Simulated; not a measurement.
Planning a run of the program on ZnSiAs2 (I-42d). The input:

```yaml
crystal:
  lattice:
    - [-2.8034814401, 2.8034814401, 5.4693400406]
    - [2.8034814401, -2.8034814401, 5.4693400406]
    - [2.8034814401, 2.8034814401, -5.4693400406]
  atoms:
    - { symbol: Zn, position: [0.0, 0.0, 0.0] }
    - { symbol: Zn, position: [0.75, 0.25, 0.5] }
    - { symbol: Si, position: [0.5, 0.5, 0.0] }
    - { symbol: Si, position: [0.25, 0.75, 0.5] }
    - { symbol: As, position: [0.875, 0.86220828, 0.48720828] }
    - { symbol: As, position: [0.13779172, 0.625, 0.01279172] }
    - { symbol: As, position: [0.61220828, 0.125, 0.98720828] }
    - { symbol: As, position: [0.375, 0.38779172, 0.51279172] }
kpoints:
  mp_grid: { grid: [6, 6, 6] }
hamiltonian:
  xc: lda
  pseudopotentials: { kind: paw, paw: { folder: soft_1 }, xc_functional: pbe }
scf:
  occupations: { method: fixed }
dielectric: {}
```

```sh
dft run input.yaml --threads 24 --pin off --max-ram 82944MiB --backend cuda --events-out ev --progress --plain --runs-dir out --devices 1 --max-vram 78GiB
```

Question: How long will it take on 1 × NVIDIA GB200 (shared by 2 runs) with 24 threads of Arm Neoverse V2, shared host, and how much memory?

It took 27 s; on shared hardware allow 13 s to 53 s. Peak host memory was 12 GiB.

[Paths, hosts, dates, memory and timing lines, banners, echoed tables and standing remarks are left out of the program output.]

[Logs are printed without paths, hosts, clocks, repeated set-up lines and the standing remarks that a program may print on its own settings, such as how far it seeks lower states.]

[Runs of the session that timed out or met a known fault of the program may be left out.]

[Cells called generated may have been cut or substituted from an entry of the Crystallography Open Database or the Materials Project.]

[Hosts, paths, dates, database ids (printed as entryN), source tags and the programs' standing remarks are cut or masked in the printed files.]
